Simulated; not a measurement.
**ZnO (P6_3mc): Li_Zn, q = +1**

One charge state (+1) of a substitutional impurity in ZnO (P6_3mc), run in a cell of 72 host atoms with 1 Zn taken out and 1 Li put in.

Method: plane-wave PAW DFT, r2SCAN; relaxation and single points of a defect supercell at fixed charge in a uniform background.

## (1) The structure

The cell holds 72 atoms: 35 Zn, 36 O and 1 Li. Its edges and angles: a = 9.705 Å, b = 9.705 Å, c = 10.424 Å, α = 90.0°, β = 90.0°, γ = 120.0°. It derives from ZnO (space group P6_3mc). Nearest the centre at fractional (0.444, 0.556, 0.500): Li38 at 0.00 Å, O11 at 1.97 Å, O43 at 1.97 Å, O35 at 1.97 Å, O40 at 1.98 Å, Zn9 at 3.21 Å, Zn41 at 3.21 Å, Zn13 at 3.21 Å. The cell carries charge +1.

The host's dielectric constants go in as inputs: (5.30, 5.30, 5.34) for the electrons alone, (10.07, 10.07, 10.93) with the ions, from a response run on this crystal (DFPT, PBEsol) at that run's own cell.

The cell's shortest repeat is 9.7 Å.

The total moment is held at 2 μB.

## (2) Relaxing the atoms, r2SCAN

Each atom starts 0.05 Å or so off its site in a random direction: a symmetric start keeps its symmetry, and would miss off-centre moves and Jahn–Teller distortions. Forces are taken at one point at (¼, ¼, ¼). The cell holds 1 electron fewer than the neutral one, with a uniform background that keeps it neutral on the whole. The moment is locked at 2 μB to get this spin state; other moments, where tried, are runs of their own.

qp1_M2.relax/input.yaml reads:

```yaml
crystal:
  lattice:
    - [9.70468648, 0.0, 0.0]
    - [-4.85234324, 8.40450503, 0.0]
    - [0.0, 0.0, 10.424417]
  atoms:
    - { symbol: Zn, position: [0.22222222, 0.11111111, 0.25020876] }
    - { symbol: Zn, position: [0.11111111, 0.22222222, 0.00020876] }
    - { symbol: O, position: [0.22222222, 0.11111111, 0.43994624] }
    - { symbol: O, position: [0.11111111, 0.22222222, 0.18994624] }
    - { symbol: Zn, position: [0.22222222, 0.11111111, 0.75020876] }
    - { symbol: Zn, position: [0.11111111, 0.22222222, 0.50020876] }
    - { symbol: O, position: [0.22222222, 0.11111111, 0.93994624] }
    - { symbol: O, position: [0.11111111, 0.22222222, 0.68994624] }
    - { symbol: Zn, position: [0.22222222, 0.44444444, 0.25020876] }
    - { symbol: Zn, position: [0.11111111, 0.55555556, 0.00020876] }
    - { symbol: O, position: [0.22222222, 0.44444444, 0.43994624] }
    - { symbol: O, position: [0.11111111, 0.55555556, 0.18994624] }
    - { symbol: Zn, position: [0.22222222, 0.44444444, 0.75020876] }
    - { symbol: Zn, position: [0.11111111, 0.55555556, 0.50020876] }
    - { symbol: O, position: [0.22222222, 0.44444444, 0.93994624] }
    - { symbol: O, position: [0.11111111, 0.55555556, 0.68994624] }
    - { symbol: Zn, position: [0.22222222, 0.77777778, 0.25020876] }
    - { symbol: Zn, position: [0.11111111, 0.88888889, 0.00020876] }
    - { symbol: O, position: [0.22222222, 0.77777778, 0.43994624] }
    - { symbol: O, position: [0.11111111, 0.88888889, 0.18994624] }
    - { symbol: Zn, position: [0.22222222, 0.77777778, 0.75020876] }
    - { symbol: Zn, position: [0.11111111, 0.88888889, 0.50020876] }
    - { symbol: O, position: [0.22222222, 0.77777778, 0.93994624] }
    - { symbol: O, position: [0.11111111, 0.88888889, 0.68994624] }
    - { symbol: Zn, position: [0.55555556, 0.11111111, 0.25020876] }
    - { symbol: Zn, position: [0.44444444, 0.22222222, 0.00020876] }
    - { symbol: O, position: [0.55555556, 0.11111111, 0.43994624] }
    - { symbol: O, position: [0.44444444, 0.22222222, 0.18994624] }
    - { symbol: Zn, position: [0.55555556, 0.11111111, 0.75020876] }
    - { symbol: Zn, position: [0.44444444, 0.22222222, 0.50020876] }
    - { symbol: O, position: [0.55555556, 0.11111111, 0.93994624] }
    - { symbol: O, position: [0.44444444, 0.22222222, 0.68994624] }
    - { symbol: Zn, position: [0.55555556, 0.44444444, 0.25020876] }
    - { symbol: Zn, position: [0.44444444, 0.55555556, 0.00020876] }
    - { symbol: O, position: [0.55555556, 0.44444444, 0.43994624] }
    - { symbol: O, position: [0.44444444, 0.55555556, 0.18994624] }
    - { symbol: Zn, position: [0.55555556, 0.44444444, 0.75020876] }
    - { symbol: Li, position: [0.44444444, 0.55555556, 0.50020876] }
    - { symbol: O, position: [0.55555556, 0.44444444, 0.93994624] }
    - { symbol: O, position: [0.44444444, 0.55555556, 0.68994624] }
    - { symbol: Zn, position: [0.55555556, 0.77777778, 0.25020876] }
    - { symbol: Zn, position: [0.44444444, 0.88888889, 0.00020876] }
    - { symbol: O, position: [0.55555556, 0.77777778, 0.43994624] }
    - { symbol: O, position: [0.44444444, 0.88888889, 0.18994624] }
    - { symbol: Zn, position: [0.55555556, 0.77777778, 0.75020876] }
    - { symbol: Zn, position: [0.44444444, 0.88888889, 0.50020876] }
    - { symbol: O, position: [0.55555556, 0.77777778, 0.93994624] }
    - { symbol: O, position: [0.44444444, 0.88888889, 0.68994624] }
    - { symbol: Zn, position: [0.88888889, 0.11111111, 0.25020876] }
    - { symbol: Zn, position: [0.77777778, 0.22222222, 0.00020876] }
    - { symbol: O, position: [0.88888889, 0.11111111, 0.43994624] }
    - { symbol: O, position: [0.77777778, 0.22222222, 0.18994624] }
    - { symbol: Zn, position: [0.88888889, 0.11111111, 0.75020876] }
    - { symbol: Zn, position: [0.77777778, 0.22222222, 0.50020876] }
    - { symbol: O, position: [0.88888889, 0.11111111, 0.93994624] }
    - { symbol: O, position: [0.77777778, 0.22222222, 0.68994624] }
    - { symbol: Zn, position: [0.88888889, 0.44444444, 0.25020876] }
    - { symbol: Zn, position: [0.77777778, 0.55555556, 0.00020876] }
    - { symbol: O, position: [0.88888889, 0.44444444, 0.43994624] }
    - { symbol: O, position: [0.77777778, 0.55555556, 0.18994624] }
    - { symbol: Zn, position: [0.88888889, 0.44444444, 0.75020876] }
    - { symbol: Zn, position: [0.77777778, 0.55555556, 0.50020876] }
    - { symbol: O, position: [0.88888889, 0.44444444, 0.93994624] }
    - { symbol: O, position: [0.77777778, 0.55555556, 0.68994624] }
    - { symbol: Zn, position: [0.88888889, 0.77777778, 0.25020876] }
    - { symbol: Zn, position: [0.77777778, 0.88888889, 0.00020876] }
    - { symbol: O, position: [0.88888889, 0.77777778, 0.43994624] }
    - { symbol: O, position: [0.77777778, 0.88888889, 0.18994624] }
    - { symbol: Zn, position: [0.88888889, 0.77777778, 0.75020876] }
    - { symbol: Zn, position: [0.77777778, 0.88888889, 0.50020876] }
    - { symbol: O, position: [0.88888889, 0.77777778, 0.93994624] }
    - { symbol: O, position: [0.77777778, 0.88888889, 0.68994624] }
  host:
    repeats: [3, 3, 2]
    atoms:
      - { symbol: Zn, position: [0.66666667, 0.33333333, 0.50041752] }
      - { symbol: Zn, position: [0.33333333, 0.66666667, 0.00041752] }
      - { symbol: O, position: [0.66666667, 0.33333333, 0.87989248] }
      - { symbol: O, position: [0.33333333, 0.66666667, 0.37989248] }
total_charge: 1
basis:
  ecutwfc: 500
  xc_grid: 2
hamiltonian:
  xc: r2scan
  pseudopotentials: { kind: paw, paw: { folder: soft_1 } }
kpoints:
  mp_grid: { grid: [1, 1, 1], shift: [0.25, 0.25, 0.25] }
magnetization:
  spin_polarized: true
  initial_magnetization: 2
  spin_locking: { lock_magnetization: hard }
scf:
  occupations: { method: fixed }
  max_iter: 100
output:
  forces: true
  charged_corrections:
    epsilon: [5.3, 5.3, 5.34]
    static_epsilon: [10.07, 10.07, 10.93]
    defect_position: [0.444444, 0.555556, 0.500209]
relax:
  f_tol: 0.02
  max_steps: 80
  random_displacement: { amplitude: 0.05, seed: 7185 }
checkpoint:
  write: "../qp1_M2.relax.run"
  compress: false
  write_wavefunctions: true
  write_every: 100000
```

Launch:

```sh
> dft run input.yaml --threads 4 --pin off --max-ram 15073MiB --backend cpu --events-out ev --progress --plain --runs-dir out
```

Numbers of over 12 decimals in the logs are rounded to 6 here.

What it wrote:

```text
[... repeated set-up lines and file paths are left out, and long positions are rounded to six places ...]
Warning: This run holds its total moment fixed (magnetization.spin_locking.lock_magnetization: hard) and mixes its density by anderson or broyden (scf.mixing.algorithm, typed or taken by auto). [...]
Engine: dft, aarch64-unknown-linux-gnu
Pseudopotentials: kind: paw
Pseudopotential: Zn, paw, valence charge 12, recommended cutoff 500 eV (meta_gga), soft_1/Zn.paw
Pseudopotential: O, paw, valence charge 6, recommended cutoff 500 eV (meta_gga), soft_1/O.paw
Pseudopotential: Li, paw, valence charge 3, recommended cutoff 500 eV (meta_gga), soft_1/Li.paw
Functional definition: r2SCAN
  parameter k0 = 0.174
  parameter k1 = 0.065
  parameter a1 = 4.9479
  exchange = r2scan_x(k0 = k0, k1 = k1, a1 = a1)
  correlation = r2scan_c
Crystal: 72 atoms, lattice volume = 850.248 Å³
Basis set: ecut = 500 eV, 21561 PW (Γ), exchange–correlation on 144×144×160 points (8 copies of the dense FFT grid, shifted against one another)
Bands: 392, of which v1, the nominal top of the filled ones, is band 319 counted from 1 (318 counted from 0)
Symmetry: 1 space group operations
k-points: 1
Non-local potential: Zn, projectors of the file, l = 0: 2, l = 1: 2, l = 2: 3, l = 3: 1
Non-local potential: O, projectors of the file, l = 0: 2, l = 1: 2, l = 2: 1
Non-local potential: Li, projectors of the file, l = 0: 3, l = 1: 2, l = 2: 1
PAW form: soft (Blöchl's): semilocal exchange-correlation on the pseudo side does not see the compensation charge
PAW frozen core: Zn, regenerated for the run's functional (the file was generated under x = pbe(κ = 0.804, μ = 0.219515), c = pbe(β = 0.066725))
PAW frozen core: O, regenerated for the run's functional (the file was generated under x = pbe(κ = 0.804, μ = 0.219515), c = pbe(β = 0.066725))
PAW one-centre angular grid: Zn, 590 points (default); XC on 160 Gauss nodes
PAW one-centre angular grid: O, 302 points (default); XC on 160 Gauss nodes
PAW one-centre angular grid: Li, 302 points (default); XC on 295 of its mesh's 2161 points in the sphere
Initial density: superposition of atomic densities (chi_scale 0.1, normalization cell, long waves kept (reshape's long-wave potential 0.25 eV rms))
Starting moments: Σ|m| = 2 μB on 72 of 72 sites
Initial wavefunctions: pseudopotential atomic-orbital guess
Functional: x = r2scan, c = r2scan; τ floored in thin density (d = 2e-4 eV/Å³)
SCF iter   1: F=—  HF=-137122.778715 eV  |F-HF|=—  |Δ(HF+E_count)|=         —  Δρ=6.71e-2 (↑6.39e-2 ↓6.71e-2)  dr2=7.66e1  dr2_τ=3.68e-1  dr2_m=8.80e-2  M=2.000 μB ∫|m|=2.084 μB  β_m=1.20  ethr=3.10e-3  ⟨swp⟩=4.0  Hψ=2860  notcnv=0  defer=138
preconditioner: auto → Resta (q_TF=auto, 2.601 Å⁻¹)  ε∞=5.7  [insulator: Δε(μ)=0.114 eV  Ē_g=14.876 eV  n_scr=242 (ndim 8)  ℏωp=32.1 eV  f_vac=0.000  ε∞_Penn≈5.7]
spin=Collinear: Resta preconditioning applied to the charge; magnetization (m = ρ↑ − ρ↓) channel mixes plain (no charge-response kernel on spin).
SCF iter   2: F=—  HF=-137104.968440 eV  |F-HF|=—  |Δ(HF+E_count)|=    1.78e1  Δρ=3.50e-2 (↑3.50e-2 ↓3.36e-2)  dr2=2.40e1  dr2_τ=9.05e-2  dr2_m=1.08e-2  M=2.000 μB ∫|m|=2.321 μB  β_m=1.20  ethr=3.10e-3  ⟨swp⟩=2.0  Hψ=1424  notcnv=0  defer=140  κ⁻¹=1.0e0(r=1)
SCF iter   3: F=—  HF=-137101.854049 eV  |F-HF|=—  |Δ(HF+E_count)|=    3.11e0  Δρ=9.14e-3 (↑8.91e-3 ↓9.14e-3)  dr2=2.83e0  dr2_τ=1.55e-2  dr2_m=8.95e-3  M=2.000 μB ∫|m|=2.402 μB  β_m=1.20  ethr=3.10e-3  ⟨swp⟩=2.0  Hψ=1352  notcnv=0  defer=140  κ⁻¹=1.8e-2(r=2)
SCF iter   4: F=—  HF=-137101.417454 eV  |F-HF|=—  |Δ(HF+E_count)|=   4.37e-1  Δρ=5.01e-3 (↑4.93e-3 ↓5.01e-3)  dr2=7.17e-1  dr2_τ=8.54e-3  dr2_m=5.01e-3  M=2.000 μB ∫|m|=2.384 μB  β_m=1.20  ethr=4.43e-4  ⟨swp⟩=2.0  Hψ=1224  notcnv=0  defer=142  κ⁻¹=1.2e-2(r=3)
SCF iter   5: F=—  HF=-137101.837940 eV  |F-HF|=—  |Δ(HF+E_count)|=   4.20e-1  Δρ=3.99e-3 (↑3.93e-3 ↓3.99e-3)  dr2=2.35e-1  dr2_τ=2.15e-3  dr2_m=1.01e-3  M=2.000 μB ∫|m|=2.415 μB  β_m=1.20  ethr=1.12e-4  ⟨swp⟩=2.0  Hψ=1220  notcnv=0  defer=142  κ⁻¹=1.5e-3(r=4)
SCF iter   6: F=—  HF=-137101.953112 eV  |F-HF|=—  |Δ(HF+E_count)|=   1.15e-1  Δρ=2.15e-3 (↑1.82e-3 ↓2.15e-3)  dr2=7.07e-2  dr2_τ=6.86e-4  dr2_m=1.16e-3  M=2.000 μB ∫|m|=2.419 μB  β_m=1.20  ethr=3.69e-5  ⟨swp⟩=2.5  Hψ=1227  notcnv=0  defer=142  κ⁻¹=9.6e-4(r=5)
SCF iter   7: F=—  HF=-137101.941301 eV  |F-HF|=—  |Δ(HF+E_count)|=   1.18e-2  Δρ=7.42e-4 (↑7.42e-4 ↓6.99e-4)  dr2=1.30e-2  dr2_τ=1.19e-4  dr2_m=1.22e-4  M=2.000 μB ∫|m|=2.421 μB  β_m=1.20  ethr=1.11e-5  ⟨swp⟩=2.0  Hψ=1228  notcnv=0  defer=142  κ⁻¹=2.8e-4(r=6)
SCF iter   8: F=—  HF=-137101.928611 eV  |F-HF|=—  |Δ(HF+E_count)|=   1.27e-2  Δρ=4.29e-4 (↑4.29e-4 ↓4.28e-4)  dr2=2.60e-3  dr2_τ=3.21e-5  dr2_m=1.55e-5  M=2.000 μB ∫|m|=2.420 μB  β_m=1.20  ethr=2.04e-6  ⟨swp⟩=2.5  Hψ=1260  notcnv=0  defer=142  κ⁻¹=3.5e-5(r=7)
SCF iter   9: F=—  HF=-137101.934973 eV  |F-HF|=—  |Δ(HF+E_count)|=   6.36e-3  Δρ=3.59e-4 (↑3.32e-4 ↓3.59e-4)  dr2=1.23e-3  dr2_τ=1.35e-5  dr2_m=7.66e-6  M=2.000 μB ∫|m|=2.419 μB  β_m=1.20  ethr=4.07e-7  ⟨swp⟩=2.0  Hψ=1354  notcnv=0  defer=132  κ⁻¹=1.3e-5(r=8)
[...]
relax step   5: F+E_penalty+E_count = -137103.17516546 eV  Δ(F+E_penalty+E_count) = -1.521e-3 eV  max|allowed force component| = 1.320e-2 eV/Å  Δτ_max = 0.0052 Å  (9 SCF iters, accepted)
NSCF: frozen V_eff on 1 k-points
the band table was solved once a step of the walk had ended and its energy, with any forces and stress, was formed, with the checks that follow a solve (3034 applications of the Hamiltonian). They found nothing against the state; [...]
iter 1 solved again at ethr=3.55e-12 eV; its pass at ethr=3.10e-3 eV (dr2=2.26e-8 eV) is discarded
SCF iter   1: F=—  HF=-137103.175165 eV  |F-HF|=—  |Δ(HF+E_count)|=         —  Δρ=1.23e-6 (↑1.18e-6 ↓1.23e-6)  dr2=2.26e-8  dr2_τ=2.49e-10  dr2_m=7.24e-11  M=2.000 μB ∫|m|=2.426 μB  β_m=1.20  ethr=3.55e-12  ⟨swp⟩=3.0  Hψ=2903  notcnv=0
SCF iter   2: F=-137103.175165 eV  HF=-137103.175165 eV  |F-HF|=2.38e-8  |Δ(HF+E_count)|=   2.41e-8  Δρ=9.15e-7 (↑9.14e-7 ↓9.15e-7)  dr2=1.43e-8  dr2_τ=1.25e-10  dr2_m=4.40e-12  M=2.000 μB ∫|m|=2.426 μB  ethr=3.54e-12  ⟨swp⟩=2.0  Hψ=1430  notcnv=0
SCF 6 converged in 2 iterations: F = -137103.175165 eV  dr2 = 1.43e-8
NSCF: frozen V_eff on 1 k-points
the band table was solved once a step of the walk had ended and its energy, with any forces and stress, was formed, with the checks that follow a solve (2225 applications of the Hamiltonian). They found nothing against the state; [...]
SCF converged after 2 iterations
Stability not checked: this state was not tested for a lower state beside it, because the mixer in use, unlike msr1, does not test its closes by its own steps (another_mixer; see scf.mixing.algorithm and scf.lower_state_search)
Magnetization: 2.0000 μB (320.0000 up, 318.0000 down)
Absolute magnetization: 2.4357 μB (∫|ρ↑−ρ↓|, with the PAW one-centre terms)
Spin contamination: 0.0025 ħ² per cell (⟨S²⟩ above its minimum at these occupations)
Per-site moments (μB) at R_I (Å): [(0.011582, 0.812410), (0.010774, 0.812079), (0.043520, 0.810872), [... 69 left out ...]
Free energy (F): -137103.175165 eV
Harris-Foulkes:  -137103.175165 eV  (|F-HF|=2.38e-8)
Internal energy: -137103.175165 eV  (E = F + TS)
E sigma→0 (E₀):  -137103.175165 eV
Fermi energy:    6.411105 (↑ 6.411105, ↓ 6.326133) eV
--- Per-component energies (eV) ---
  E_band       = 604.700661
  E_kinetic    = 11183.378859
  E_local      = -78952.318159  (includes V_loc(G=0)·N_el)
  E_nonlocal   = 30935.211593
  E_hartree    = 29780.617883
  E_xc         = -4974.118150
  E_vxc        = -5434.621107  (∫ρ·V_xc dr)
  E_paw        = -73089.632422  (= ΣΔE_a)
  E_vpaw       = -17009.722987  (= ΣTr[D̂ρ^β])
  E_aug_tail   = 0.011874  (compensation charges beyond the density's cutoff)
  E_vtau       = 321.525757  (kinetic-family band-sum trace: ∫τ·v_τ [+ j·A + Jᵃ·Aᵃ] dr)
  E_ewald      = -51978.785173
  E_core_change = -7.541471  (= ΣΔE_core)
  E_smearing   = -0.000000  (= −TS)
  E_closure    = -0.000000  (closes the sum)
  E_deformation_potential = 14.044933  (in the stress; not in F)
  Σ components = -137103.175165   (vs F -137103.175165, Δ=0.00e0)
--- Forces (eV/Å), atoms counted from 1 ---
  atom   1  Zn    -0.00052606     0.00008161     0.00277391
  atom   2  Zn     0.00339970     0.00511391    -0.00129422
  [... 6 atoms left out ...]
  atom   9  Zn     0.00481065     0.00042030     0.00437945
  [... 1 atom left out ...]
  atom  11  O      0.00478755    -0.00100786     0.00447669
  [... 1 atom left out ...]
  atom  13  Zn     0.00394223     0.00340058    -0.00093629
  [... 19 atoms left out ...]
  atom  33  Zn     0.00524142    -0.00452131    -0.00359744
  [... 1 atom left out ...]
  atom  35  O     -0.00333739    -0.00097921     0.00730160
  [... 2 atoms left out ...]
  atom  38  Li    -0.00388506    -0.00497810    -0.01294550
  [... 1 atom left out ...]
  atom  40  O     -0.00042385     0.00042240     0.01223148
  atom  41  Zn     0.00190484    -0.00185129    -0.00788666
  [... 1 atom left out ...]
  atom  43  O      0.00251095    -0.00396075     0.00908073
  [... 1 atom left out ...]
  atom  45  Zn     0.00089509    -0.00252794    -0.00116799
  [... 27 atoms left out ...]
  max |Σ_I F_I| component: 1.86e-2 eV/Å
--- Charged-cell corrections in eV (Makov–Payne, q = +1.000 e, ε = [10.070, 10.070, 10.930]) ---
  F (periodic)     = -137103.175165  (uncorrected; the corrections below are reported, never added to it)
  E_corr1          = +0.209311  (monopole, q²α_M/2ε̄L, of the cell on which ε is isotropic)
  F Makov-Payne    = -137102.965854  (F + E_corr1; no measured alignment; for a localised charge, not one spread in a band: unchecked)
  no potential alignment in this run, which stands beside a crystal: run the host's input off dft write-host-input, and read the two finished runs by dft place-levels (neither reads a slab, a wire or a sheet, whose cell leaves a vacuum)
--- Band table (eV) ---
  k-point 0 ↑: bands = ["-37.0046", "-12.3497", "-12.2443", "-12.2082", [... 384 left out ...] "17.5990", "17.6138", "17.6905", "17.7139"]
  k-point 0 ↓: bands = ["-37.0063", "-12.2782", "-12.1709", "-12.1290", [... 384 left out ...] "17.6023", "17.6170", "17.6981", "17.7183"]
--- Relaxed structure (5 steps of the walk, 5 accepted, 0 SCFs on fresh bases) ---
  F+E_penalty+E_count = -137103.17516546 eV   max|allowed force component| = 1.320e-2 eV/Å
  atoms:
    - { symbol: Zn, position: [0.222528, 0.111521, 0.250522] }
    - { symbol: Zn, position: [0.111053, 0.222721, 0.000252] }
    [... 6 atoms left out ...]
    - { symbol: Zn, position: [0.223597, 0.444935, 0.254084] }
    [... 1 atom left out ...]
    - { symbol: O, position: [0.220227, 0.443592, 0.439636] }
    [... 1 atom left out ...]
    - { symbol: Zn, position: [0.225677, 0.445705, 0.747081] }
    [... 19 atoms left out ...]
    - { symbol: Zn, position: [0.554454, 0.445173, 0.254257] }
    [... 1 atom left out ...]
    - { symbol: O, position: [0.556611, 0.443021, 0.439754] }
    [... 2 atoms left out ...]
    - { symbol: Li, position: [0.443699, 0.555052, 0.500737] }
    [... 1 atom left out ...]
    - { symbol: O, position: [0.444381, 0.554876, 0.690941] }
    - { symbol: Zn, position: [0.554481, 0.775263, 0.254113] }
    [... 1 atom left out ...]
    - { symbol: O, position: [0.555636, 0.778670, 0.439611] }
    [... 1 atom left out ...]
    - { symbol: Zn, position: [0.554029, 0.773561, 0.747579] }
    [... 27 atoms left out ...]
```

Elapsed: 5.7 min, on 4 threads of Arm Neoverse V2, shared host; peak memory 5 GiB; 23 min of CPU time.

The steps of the relaxation:

| step | energy less that of the first step (eV) | largest force component (eV/Å) |
| --- | --- | --- |
| 1 | 0.0000 | 1.1651 |
| 2 | -0.7195 | 0.8010 |
| 3 | -1.2316 | 0.0357 |
| 4 | -1.2316 | 0.0355 |
| 5 | -1.2331 | 0.0132 |

The atoms that moved most (Å, from the sites as typed, ahead of the random displacement, the mean shift of all atoms taken out):

| atom | dx | dy | dz | length |
| --- | --- | --- | --- | --- |
| Zn13 | 0.027 | 0.014 | -0.034 | 0.045 |
| Zn33 | -0.015 | 0.009 | 0.041 | 0.045 |
| Zn45 | 0.005 | -0.032 | -0.029 | 0.043 |
| Zn41 | 0.001 | -0.018 | 0.039 | 0.043 |
| Zn37 | -0.023 | 0.017 | -0.031 | 0.042 |
| Zn9 | 0.010 | 0.007 | 0.039 | 0.041 |
| Zn70 | -0.027 | -0.026 | -0.006 | 0.038 |
| Zn6 | 0.010 | 0.035 | -0.009 | 0.037 |

The largest force component ends at 0.0132 eV/Å, within the tolerance of 0.02 eV/Å. The energy fell by 1.23 eV, counted from the randomly displaced start.

Neighbours of Li38 at the end:

| atom | distance (Å) |
| --- | --- |
| O40 | 1.983 |
| O11 | 1.983 |
| O43 | 1.984 |
| O35 | 1.995 |
| Zn13 | 3.155 |
| Zn45 | 3.161 |
| Zn37 | 3.164 |
| Zn9 | 3.168 |
| Zn41 | 3.168 |
| Zn33 | 3.169 |
| Zn6 | 3.196 |
| Zn14 | 3.198 |
| Zn46 | 3.199 |
| Zn70 | 3.203 |
| Zn30 | 3.207 |
| Zn62 | 3.211 |

(Part 1 of 2 ends here.)

[Logs are printed without paths, hosts, clocks, repeated set-up lines and the standing remarks that a program may print on its own settings, such as how far it seeks lower states.]

[Hosts, paths, dates, database ids (printed as entryN), source tags and the programs' standing remarks are cut or masked in the printed files.]

[A defect's name tells the site on which it was built; relaxed atoms can leave that site.]

[For some hosts the program warned that the k-mesh of the response run may be too coarse for force constants and the static dielectric constant; such warnings are not shown here.]
